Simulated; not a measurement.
## Where V_F-Pt_Mg puts its levels in the gap of MgF2 (P4_2/mnm)

Wanted: the transition levels of a complex in MgF2 (P4_2/mnm), from a cell of 72 host atoms with 1 site emptied and Pt put on another atom's site.

Program: an electronic-structure code. Level of theory: place-levels on PBEsol runs: charge-transition levels and formation energies with image-charge correction and potential alignment at the atomic sites; PAW set soft_1. Results are calculated unless marked as measured.

## 1. The structure

The cell holds 71 atoms: 23 Mg, 47 F and 1 Pt. Cell: a = 9.279 Å, b = 9.279 Å, c = 9.191 Å, α = 90.0°, β = 90.0°, γ = 90.0°. It derives from MgF2 (space group P4_2/mnm). Nearest the centre at fractional (0.326, 0.674, 0.500): Pt25 at 1.00 Å, F28 at 2.24 Å, F32 at 2.24 Å, F27 at 2.24 Å, F34 at 2.24 Å, Mg61 at 2.75 Å, Mg67 at 2.75 Å, F29 at 2.99 Å.

Coordinates:

```xyz
71
Lattice="9.2787 0.0000 0.0000 0.0000 9.2787 0.0000 0.0000 0.0000 9.1909" Properties=species:S:1:pos:R:3 pbc="T T T"
Mg    2.3197    2.3197    1.5318
Mg    0.0000    0.0000    0.0000
F     3.2315    3.2315    0.0000
F     3.7276    0.9118    1.5318
F     1.4079    1.4079    0.0000
F     0.9118    3.7276    1.5318
Mg    2.3197    2.3197    4.5955
Mg    0.0000    0.0000    3.0636
F     3.2315    3.2315    3.0636
F     3.7276    0.9118    4.5955
F     1.4079    1.4079    3.0636
F     0.9118    3.7276    4.5955
Mg    2.3197    2.3197    7.6591
Mg    0.0000    0.0000    6.1273
F     3.2315    3.2315    6.1273
F     3.7276    0.9118    7.6591
F     1.4079    1.4079    6.1273
F     0.9118    3.7276    7.6591
Mg    2.3197    6.9591    1.5318
Mg    0.0000    4.6394    0.0000
F     3.2315    7.8709    0.0000
F     3.7276    5.5512    1.5318
F     1.4079    6.0472    0.0000
F     0.9118    8.3669    1.5318
Pt    2.3197    6.9591    4.5955
Mg    0.0000    4.6394    3.0636
F     3.2315    7.8709    3.0636
F     1.4079    6.0472    3.0636
F     0.9118    8.3669    4.5955
Mg    2.3197    6.9591    7.6591
Mg    0.0000    4.6394    6.1273
F     3.2315    7.8709    6.1273
F     3.7276    5.5512    7.6591
F     1.4079    6.0472    6.1273
F     0.9118    8.3669    7.6591
Mg    6.9591    2.3197    1.5318
Mg    4.6394    0.0000    0.0000
F     7.8709    3.2315    0.0000
F     8.3669    0.9118    1.5318
F     6.0472    1.4079    0.0000
F     5.5512    3.7276    1.5318
Mg    6.9591    2.3197    4.5955
Mg    4.6394    0.0000    3.0636
F     7.8709    3.2315    3.0636
F     8.3669    0.9118    4.5955
F     6.0472    1.4079    3.0636
F     5.5512    3.7276    4.5955
Mg    6.9591    2.3197    7.6591
Mg    4.6394    0.0000    6.1273
F     7.8709    3.2315    6.1273
F     8.3669    0.9118    7.6591
F     6.0472    1.4079    6.1273
F     5.5512    3.7276    7.6591
Mg    6.9591    6.9591    1.5318
Mg    4.6394    4.6394    0.0000
F     7.8709    7.8709    0.0000
F     8.3669    5.5512    1.5318
F     6.0472    6.0472    0.0000
F     5.5512    8.3669    1.5318
Mg    6.9591    6.9591    4.5955
Mg    4.6394    4.6394    3.0636
F     7.8709    7.8709    3.0636
F     8.3669    5.5512    4.5955
F     6.0472    6.0472    3.0636
F     5.5512    8.3669    4.5955
Mg    6.9591    6.9591    7.6591
Mg    4.6394    4.6394    6.1273
F     7.8709    7.8709    6.1273
F     8.3669    5.5512    7.6591
F     6.0472    6.0472    6.1273
F     5.5512    8.3669    7.6591
```

Screening for the image-charge correction: ε∞ = (2.03, 2.03, 2.06), ε0 = (5.73, 5.73, 4.84), from a response run on this crystal (DFPT, PBEsol) at that run's own cell.

The cell's shortest repeat is 9.2 Å.

## 2. The runs of each charge state

A transition level is the Fermi level at which two charge states cost the same, so each charge needs its own total energy, at its own relaxed structure.

Each atom starts 0.05 Å or so off its site in a random direction: a symmetric start keeps its symmetry, and would miss off-centre moves and Jahn–Teller distortions. Forces are taken at one point at (¼, ¼, ¼). The cell holds 1 electron more than the neutral one, with a uniform background that keeps it neutral on the whole.

The sampling was tested on the host first: at the k-points planned (1x1x1 shifted 0.25 0.25 0.25) its energy lies 0.000 eV an atom from the dense-mesh value, under the bound of 0.02 eV set for this test; that bounds the host's error, not the defect's.

One of the inputs; charge, spin and start change from state to state.

Contents of qm1.relax_smeared/input.yaml:

```yaml
crystal:
  lattice:
    - [4.63936861, 0.0, 0.0]
    - [0.0, 4.63936861, 0.0]
    - [0.0, 0.0, 3.06364118]
  atoms:
    - { symbol: Mg, position: [0.5, 0.5, 0.5] }
    - { symbol: Mg, position: [0.0, 0.0, 0.0] }
    - { symbol: F, position: [0.69653738, 0.69653738, 0.0] }
    - { symbol: F, position: [0.80346262, 0.19653738, 0.5] }
    - { symbol: F, position: [0.30346262, 0.30346262, 0.0] }
    - { symbol: F, position: [0.19653738, 0.80346262, 0.5] }
  supercell: [2, 2, 3]
  defects: [{ vacancy: 27 }, { substitution: { at: 24, symbol: Pt } }]
total_charge: -1
basis:
  ecutwfc: 420
  xc_grid: 2
hamiltonian:
  xc: pbesol
  pseudopotentials: { kind: paw, paw: { folder: soft_1 }, xc_functional: pbe }
kpoints:
  mp_grid: { grid: [1, 1, 1], shift: [0.25, 0.25, 0.25] }
scf:
  occupations: { method: fermi_dirac, width: 0.01 }
  max_iter: 80
output:
  forces: true
  charged_corrections:
    epsilon: [2.03, 2.03, 2.06]
    static_epsilon: [5.73, 5.73, 4.84]
    defect_position: [0.325866, 0.674134, 0.5]
relax:
  f_tol: 0.02
  max_steps: 80
  random_displacement: { amplitude: 0.05, seed: 8473 }
checkpoint:
  write: "../qm1.relax_smeared.run"
  compress: false
  write_wavefunctions: true
  write_every: 100000
```

On the command line:

```
dft run input.yaml --threads 4 --pin off --max-ram 15073MiB --backend cpu --events-out ev --progress --plain --runs-dir out
```

Defect states can disperse in a cell of this size, so the energy is taken again at a 2×2×2 shifted mesh, on the relaxed structure.

The run of this state that the levels use, under PBEsol:

Contents of qm1.point/input.yaml:

```yaml
crystal:
  checkpoint: "../qm1.relax_smeared.run"
  host: checkpoint
total_charge: -1
basis:
  ecutwfc: 420
  xc_grid: 2
hamiltonian:
  xc: pbesol
  pseudopotentials: { kind: paw, paw: { folder: soft_1 }, xc_functional: pbe }
kpoints:
  mp_grid: { grid: [2, 2, 2], shift: [0.5, 0.5, 0.5] }
scf:
  occupations: { method: fermi_dirac, width: 0.01 }
  max_iter: 80
output:
  forces: true
  eigenvalues: true
  charged_corrections:
    epsilon: [2.03, 2.03, 2.06]
    static_epsilon: [5.73, 5.73, 4.84]
    defect_position: [0.325866, 0.674134, 0.5]
  eigenstates: { localisation: true }
  populations: true
  band_densities: [{ bands: [v1, v1] }, { bands: [c1, c1] }]
  write_density: true
  write_potential: true
  volumetric_format: npy
checkpoint:
  read: "../qm1.relax_smeared.run"
  write: "../qm1.point.run"
  compress: false
  write_wavefunctions: false
  write_every: 100000
```

Relaxations under PBEsol at one point at (¼, ¼, ¼); times on 4 threads of Arm Neoverse V2, shared host:

| charge | moment (μB) | occupations | outcome | steps | largest displacement against the far atoms (Å) | time |
| --- | --- | --- | --- | --- | --- | --- |
| −1 | 0 | fixed | not converged | - | - | 70 s |
| −1 | 0 | fermi-dirac | converged | 10 | 0.85 | 2.3 min |
| −1 | 2 | fixed | converged | 8 | 0.93 | 3.6 min |
| 0 | 1 | fixed | converged | 7 | 0.54 | 2.9 min |
| +1 | 0 | fixed | converged | 6 | 0.34 | 79 s |
| +1 | 2 | fixed | converged | 7 | 0.22 | 2.7 min |
| +2 | 1 | fixed | converged | 5 | 0.26 | 2.2 min |

Single points under PBEsol at a 2×2×2 shifted mesh; times on 4 threads of Arm Neoverse V2, shared host:

| charge | moment (μB) | occupations | outcome | time |
| --- | --- | --- | --- | --- |
| −1 | 0 | fermi-dirac | converged | 81 s |
| −1 | 2 | fermi-dirac | converged | 3.3 min |
| 0 | 1 | fermi-dirac | converged | 2.7 min |
| +1 | 0 | fermi-dirac | converged | 76 s |
| +1 | 2 | fermi-dirac | converged | 2.5 min |
| +2 | 1 | fermi-dirac | converged | 2.6 min |

Distances (Å) from the ideal centre to the nearest atoms after relaxation with PBEsol:

| charge | moment (μB) | 1. | 2. | 3. | 4. | 5. | 6. |
| --- | --- | --- | --- | --- | --- | --- | --- |
| −1 | 0 | Pt 0.15 | F 2.09 | F 2.09 | Mg 2.62 | Mg 2.62 | F 2.73 |
| −1 | 2 | Pt 0.07 | F 2.38 | F 2.39 | F 2.39 | F 2.40 | Mg 2.66 |
| 0 | 1 | Pt 0.47 | F 2.27 | F 2.28 | F 2.29 | F 2.30 | Mg 2.73 |
| +1 | 0 | Pt 0.68 | F 2.13 | F 2.13 | F 2.14 | F 2.14 | Mg 2.86 |
| +1 | 2 | Pt 0.93 | F 2.33 | F 2.33 | F 2.33 | F 2.34 | Mg 2.96 |
| +2 | 1 | Pt 0.96 | F 2.17 | F 2.18 | F 2.18 | F 2.18 | Mg 3.00 |

## 3. Placing the levels, PBEsol

A charged cell interacts with its images and the background, and its potential has another zero than the host's. place-levels removes the first by a point-charge model, screened by the static dielectric constant since the ions have relaxed around the charge, and the second by comparing potentials at atoms far from the defect.

The host is a run of the defect-free crystal in the same cutoffs, grids and k-points, so that basis and sampling errors cancel in part in the differences. Its band edges come from a run of the primitive cell that searches the zone for them. The host is run in a cell of 18 atoms on a matching mesh. Chemical potentials are energies per atom of F (F2 molecule), Mg (hcp) and Pt (fcc), run with the same functional and cutoff.

Contents of levels.point.yaml:

```yaml
host:
  run: host.point.run
  levels_from: { run: edges.point.run }
states: [qm1.point.run, qm1_M2.point.run, q0_M1.point.run, qp1.point.run, qp1_M2.point.run, qp2_M1.point.run]
geometry_from:
  qm1.point.run: qm1.relax_smeared.run
  qm1_M2.point.run: qm1_M2.relax.run
  q0_M1.point.run: q0_M1.relax.run
  qp1.point.run: qp1.relax.run
  qp1_M2.point.run: qp1_M2.relax.run
  qp2_M1.point.run: qp2_M1.relax.run
  host.point.run: host.relax.run
chemical_potentials:
  F:
    energy: -797.650638
    dataset: "<sha256 of the dataset>"
  Mg:
    energy: -1912.054729
    dataset: "<sha256 of the dataset>"
  Pt:
    energy: -12385.388037
    dataset: "<sha256 of the dataset>"
epsilon: [2.03, 2.03, 2.06]
static_epsilon: [5.73, 5.73, 4.84]
vertical:
  - { from: qm1.point.run, to: qm1.point_neutral.run }
  - { from: qm1_M2.point.run, to: qm1_M2.point_neutral.run }
  - { from: qp1.point.run, to: qp1.point_neutral.run }
  - { from: qp1_M2.point.run, to: qp1_M2.point_neutral.run }
  - { from: qp2_M1.point.run, to: qp2_M1.point_neutral.run }
```

On the command line:

```
dft place-levels levels.point.yaml -- --threads 4 --pin off --max-ram 15073MiB
```

Numbers of over 12 decimals in the logs are rounded to 6 here.

The program printed:

```text
[... repeated set-up lines and file paths are left out, and long positions are rounded to six places ...]
(+2/+1) 0.930 eV above the valence edge, 5.957 eV under the conduction edge
(+1/0) 3.644 eV above the valence edge, 3.244 eV under the conduction edge
(0/-1) 4.624 eV above the valence edge, 2.263 eV under the conduction edge
formation energy of charge +2: +8.708 eV with the Fermi level at the valence edge
formation energy of charge +1: +9.638 eV with the Fermi level at the valence edge
formation energy of charge 0: +13.282 eV with the Fermi level at the valence edge
formation energy of charge -1: +17.906 eV with the Fermi level at the valence edge
vertical -1 to 0: no energy, since no alignment is typed
  the change from vertical[0].from (qm1.point.run) to vertical[0].to (qm1.point_neutral.run): by its potential at epsilon [2.03, 2.03, 2.06] it stands at 0.329 0.671 0.500, with an rms radius of about 1.9 Å (1.0 1.0 1.2 Å across the planes of the cell's [...]
vertical -1 to 0: no energy, since no alignment is typed
  the change from vertical[1].from (qm1_M2.point.run) to vertical[1].to (qm1_M2.point_neutral.run): by its potential at epsilon [2.03, 2.03, 2.06] it stands at 0.350 0.649 0.499, with an rms radius of about 2.1 Å (1.1 1.1 1.4 Å across the planes of the cell's [...]
vertical +1 to 0: no energy, since no alignment is typed
  the change from vertical[2].from (qp1.point.run) to vertical[2].to (qp1.point_neutral.run): by its potential at epsilon [2.03, 2.03, 2.06] it stands at 0.293 0.707 0.500, with an rms radius of about 1.9 Å (0.9 0.9 1.4 Å across the planes of the cell's [...]
vertical +1 to 0: no energy, since no alignment is typed
[...]
of states[3] (qp1.point.run): the far atoms show a dipole or second moment of the defect's charge, for which the correction takes or leaves out 0.062 eV: further moments aren't read, and the relaxed atoms' own pattern can pass for one, so compare a larger [...]
  of states[2] (q0_M1.point.run): its displacements don't fall off away from the defect: farther atoms stand 0.035 Å off the host's places. [...]
  of states[4] (qp1_M2.point.run): the far atoms show a dipole or second moment of the defect's charge, for which the correction takes or leaves out 0.059 eV: further moments aren't read, and the relaxed atoms' own pattern can pass for one, so compare a [...]
  of states[1] (qm1_M2.point.run): its displacements don't fall off away from the defect: farther atoms stand 0.021 Å off the host's places. [...]
  of vertical[1].from (qm1_M2.point.run): its displacements don't fall off away from the defect: farther atoms stand 0.021 Å off the host's places. [...]
  of vertical[1].to (qm1_M2.point_neutral.run): its displacements don't fall off away from the defect: farther atoms stand 0.021 Å off the host's places. [...]
  of vertical[2].from (qp1.point.run): its displacements don't fall off away from the defect: farther atoms stand 0.04 Å off the host's places. [...]
  of vertical[2].to (qp1.point_neutral.run): its displacements don't fall off away from the defect: farther atoms stand 0.04 Å off the host's places. [...]
  of vertical[3].from (qp1_M2.point.run): its displacements don't fall off away from the defect: farther atoms stand 0.035 Å off the host's places. [...]
  of vertical[3].to (qp1_M2.point_neutral.run): its displacements don't fall off away from the defect: farther atoms stand 0.035 Å off the host's places. [...]
  of vertical[4].from (qp2_M1.point.run): its displacements don't fall off away from the defect: farther atoms stand 0.037 Å off the host's places. [...]
  vertical[4].to (qp2_M1.point_neutral.run): levels filled in part (TS 0.005 eV): its energy is of no whole electron's
  of vertical[4].to (qp2_M1.point_neutral.run): its displacements don't fall off away from the defect: farther atoms stand 0.037 Å off the host's places. [...]
```

Run time: 0.68 s. Hardware: 4 threads of Arm Neoverse V2, shared host.

Levels between the charges placed, in eV above the valence top:

|  | gap (eV) | (+2/+1) | (+1/0) | (0/−1) |
| --- | --- | --- | --- | --- |
| PBEsol | 6.89 | 0.93 | 3.64 | 4.62 |

Corrections by state:

| charge | moment (μB) | image terms and alignment (eV) | band filling (eV) | ε used | over the lowest of its charge, as the program ranks them, band filling apart (eV) |
| --- | --- | --- | --- | --- | --- |
| +2 | 1.0 | 1.839 | - | principal values (4.84, 5.73, 5.73) | 0.000 |
| +1 | 0.0 | 0.548 | - | principal values (4.84, 5.73, 5.73) | 0.000 |
| 0 | 1.0 | 0.000 | - | - | 0.000 |
| −1 | 0.0 | 0.189 | - | principal values (4.84, 5.73, 5.73) | 0.000 |
| +1 | 2.0 | 0.545 | - | principal values (4.84, 5.73, 5.73) | 1.104 |
| −1 | 2.0 | 0.196 | - | principal values (4.84, 5.73, 5.73) | 0.479 |

The charged structures listed were also run neutral, and place-levels reads from each pair, by the potential or the spins, how wide the charge is by which they differ; that can be the carrier of either run.

| charge | rms radius (Å) | spread where it is widest against the cell (Å) | wide from (Å) | reading |
| --- | --- | --- | --- | --- |
| +2 | 2.3 | 1.34 | 1.61 | narrow |
| +1 | 1.9 | 1.37 | 1.59 | narrow |
| −1 | 1.9 | 1.24 | 1.59 | narrow |

The neutral runs of these pairs need not share the spin of the lowest neutral state, and very wide values only mean spread over the cell.

From the program's caveats on the states, each cut to its opening words:

- charge +2 (1 μB): it parts from the run that its charge is read beside by 2 carriers, of which the mean alone is read, by its potential at epsilon [2.03, 2.03, 2.06], taken for [...]
- charge +2 (1 μB): its alignment with the host at atomic sites is doubtful: the mean over the far sites moves by +0.0657 eV from their farther parts to their nearer, more than [...]
- charge +2 (1 μB): its displacements don't fall off away from the defect: farther atoms stand 0.037 Å off the host's places
- charge +2 (1 μB), 0 (1 μB), +1 (2 μB), −1 (2 μB): flagged: stability check not made
- charge +1: the far atoms show a dipole or second moment of the defect's charge, for which the correction takes or leaves out 0.062 eV: further moments aren't read, and [...]
- charge +1: its displacements don't fall off away from the defect: farther atoms stand 0.04 Å off the host's places
- charge 0 (1 μB), +1 (2 μB): its displacements don't fall off away from the defect: farther atoms stand 0.035 Å off the host's places
- charge +1 (2 μB): the far atoms show a dipole or second moment of the defect's charge, for which the correction takes or leaves out 0.059 eV: further moments aren't read, and [...]
- charge +1 (2 μB): its moments are held at its close (magnetization.spin_locking), by a field of 0.067 eV a Bohr magneton, and its energy and levels are of the state that this [...]
- charge −1 (2 μB): its displacements don't fall off away from the defect: farther atoms stand 0.021 Å off the host's places

The host's formation energy from the elements is -3.531 eV per atom; it sets how far the chemical potentials can move.

Limit set by the element alone; other compounds of these elements are not counted. Chemical potentials from the elements' reference states: F 0.00 eV, Mg -10.59 eV, Pt 0.00 eV. Formation energy by charge state (F-rich; gap 6.89 eV):

| charge | at valence top (eV) | at conduction bottom (eV) | correction included (eV) |
| --- | --- | --- | --- |
| +2 | -1.89 | 11.89 | 1.84 |
| +1 | -0.95 | 5.93 | 0.55 |
| 0 | 2.69 | 2.69 | 0.00 |
| −1 | 7.31 | 0.43 | 0.19 |

```csv
Fermi level (eV),lowest formation energy (eV)
0.00,-1.89
0.63,-0.63
1.25,0.30
1.88,0.92
2.50,1.55
3.13,2.17
3.76,2.69
4.38,2.69
5.01,2.30
5.64,1.68
6.26,1.05
6.89,0.43
```

Limit set by the element alone; other compounds of these elements are not counted. Chemical potentials from the elements' reference states: Mg 0.00 eV, F -5.30 eV, Pt 0.00 eV. Formation energies (Mg-rich), with the Fermi level at the valence top and at the conduction bottom (gap 6.89 eV):

| charge | at valence top (eV) | at conduction bottom (eV) | correction included (eV) |
| --- | --- | --- | --- |
| +2 | 3.41 | 17.19 | 1.84 |
| +1 | 4.34 | 11.23 | 0.55 |
| 0 | 7.99 | 7.99 | 0.00 |
| −1 | 12.61 | 5.72 | 0.19 |

(Fermi level (eV), lowest formation energy (eV)): (0.00, 3.41), (0.63, 4.66), (1.25, 5.59), (1.88, 6.22), (2.50, 6.84), (3.13, 7.47), (3.76, 7.99), (4.38, 7.99), (5.01, 7.60), (5.64, 6.97), (6.26, 6.35), (6.89, 5.72)

## 4. What came out

- gap of the host: 6.89 eV (PBEsol)
- level (plus 2/plus 1): 0.93 eV above the valence top
- level (plus 1/0): 3.64 eV above the valence top
- level (0/minus 1): 4.62 eV above the valence top
- lowest of the charges placed, just above the valence top (0.02 eV): +2
- lowest of the charges placed, just below the conduction bottom (0.02 eV): −1
- lowest formation energy at mid-gap of the charges run, F-rich: 2.49 eV
- lowest formation energy at mid-gap of the charges run, Mg-rich: 7.79 eV

**Reading.** Of the charges placed (−1, 0, +1 and +2), the lowest changes at 0.93 eV (+2/+1), 3.64 eV (+1/0) and 4.62 eV (0/−1) above the valence top, in a gap of 6.89 eV. (+2/+1) lies nearer to a band edge than the share of the finite-size correction in it (1.29 eV), and that correction holds for a localised charge alone. Charges above +2 and below −1 were not placed, so these runs say nothing of levels that involve them. States placed: +2 at 1 μB; +1 at 0 μB and 2 μB; 0 at 1 μB; −1 at 0 μB and 2 μB. Other spin states or structures, where not listed, weren't placed. Corrections reach 1.8 eV, so the cell is small for these charges and their levels are rough. Pt is taken at its element; compounds, which aren't counted here, bound the chemical potentials and would shift these formation energies. The program doubts the alignment of potentials for at least one state, a sign that the cell is small. Limits: PBEsol makes the gap too small and tends to spread out bound carriers; where a gas molecule sets a chemical potential or the host's formation energy, its binding is uncorrected; spin–orbit coupling, which can matter with heavy atoms, is left out.

[Logs are printed without paths, hosts, clocks, repeated set-up lines and the standing remarks that a program may print on its own settings, such as how far it seeks lower states.]

[Hosts, paths, dates, database ids (printed as entryN), source tags and the programs' standing remarks are cut or masked in the printed files.]

[Where a table of states has a column of steps, it counts the stored structures, which are thinned; the runs took as many ionic steps or more.]

[A defect's name tells the site on which it was built; relaxed atoms can leave that site.]

[For some hosts the program warned that the k-mesh of the response run may be too coarse for force constants and the static dielectric constant; such warnings are not shown here.]
